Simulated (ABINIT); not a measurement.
# BAs: shift of the fundamental gap against temperature, fitted and tested on a withheld row

System: BAs, 1 B and 1 As in the cell, space group F-43m. Cell as run: a = 3.378, b = 3.378, c = 3.378 Å, angles 60.0, 60.0, 60.0°, 2 atoms. From the study “Zero-point renormalisation of the gap of BAs by perturbation theory”.

Method: DFT LDA, scalar-relativistic, plane waves, PseudoDojo norm-conserving pseudopotentials (ABINIT 10.8.3). Settings shared by all rows: cutoff 40 Ha, 32×32×32 k-mesh, fixed occupations, 4×4×4 q-mesh, fine mesh 32×32×32, 19 bands, sternheimer 1, zcut 0.01 eV, froehlich correction on. The Fröhlich pole makes the plain sum converge as a + b/N at large N. The last two meshes, N = 24 and 32, extrapolate to a = -94 meV, against -94 meV with the analytic term on the densest mesh; coarser meshes do not yet follow the law. Spin–orbit coupling is left out, which can shift and split bands of the heavier elements.

Non-adiabatic Allen-Heine-Cardona theory, fixed cell.

Results; the value marked ? is withheld:

| temperature (K) | shift of the fundamental gap (meV) |
| --- | --- |
| 0 | -94 |
| 100 | -97 |
| 200 | ? |
| 300 | -120 |
| 400 | -139 |
| 500 | -162 |
| 600 | -186 |
| 700 | -211 |
| 800 | -236 |

Choose a law, fit it, and give the withheld shift of the fundamental gap (temperature = 200 K).

**Law.** In a one-oscillator model the gap shift follows the Bose–Einstein number n = 1/(exp(Θ/T) − 1). A scan over Θ on the fitted rows gives the least misfit at Θ = 620 K, and the rest is a straight line in n. In symbols, ΔE = c0 + c1 n, with shift of the fundamental gap in meV.

**Fit.** Least squares on 8 rows: the means are 0.366523 for n and -155.625 for the value; the sums about the means are Sxx = 0.712268 and Sxy = -117.14. So c1 = Sxy/Sxx = -164.46 and c0 = -155.625 − c1 × 0.366523 = -95.346.

| temperature (K) | n | computed | fit | computed − fit |
| --- | --- | --- | --- | --- |
| 0 | 0 | -94 | -95.3 | 1.3 |
| 100 | 0.0020336 | -97 | -95.7 | -1.3 |
| 300 | 0.14496 | -120 | -119.2 | -0.8 |
| 400 | 0.26944 | -139 | -139.7 | 0.7 |
| 500 | 0.40723 | -162 | -162.3 | 0.3 |
| 600 | 0.55236 | -186 | -186.2 | 0.2 |
| 700 | 0.70189 | -211 | -210.8 | -0.2 |
| 800 | 0.85427 | -236 | -235.8 | -0.2 |

An adiabatic single oscillator would have c0 = c1/2 = -82.2 meV; the fit has c0 = -95.3 meV, close to that.

**Prediction.** At temperature = 200 K, n = 0.047174, so the law predicts -103.1 meV. The computed value is -105 meV, 1.9 below the prediction (1.8 % of it). The row lies between fitted rows, so this is an interpolation. The miss is 2.4 times the rms residual of the fit, 0.8.

Wall times in the study that this comes from, which may hold more runs than are used here (ABINIT, LDA, BAs, 2 atoms, cutoff 40 Ha, q-mesh 4×4×4), all on 4 MPI ranks of Arm Neoverse V1, shared host:

| run | k-mesh | dense mesh | wall time |
| --- | --- | --- | --- |
| phonons and first-order potentials by linear response | 8×8×8 | – | 49 min |
| electron-phonon self-energy | 32×32×32 | 32×32×32 | 6.6 min |

Each time is that of one step. Some steps read the files of earlier runs, which need not all be listed here.

[Hosts, paths, dates, database ids (printed as entryN), source tags and the programs' standing remarks are cut or masked in the printed files.]
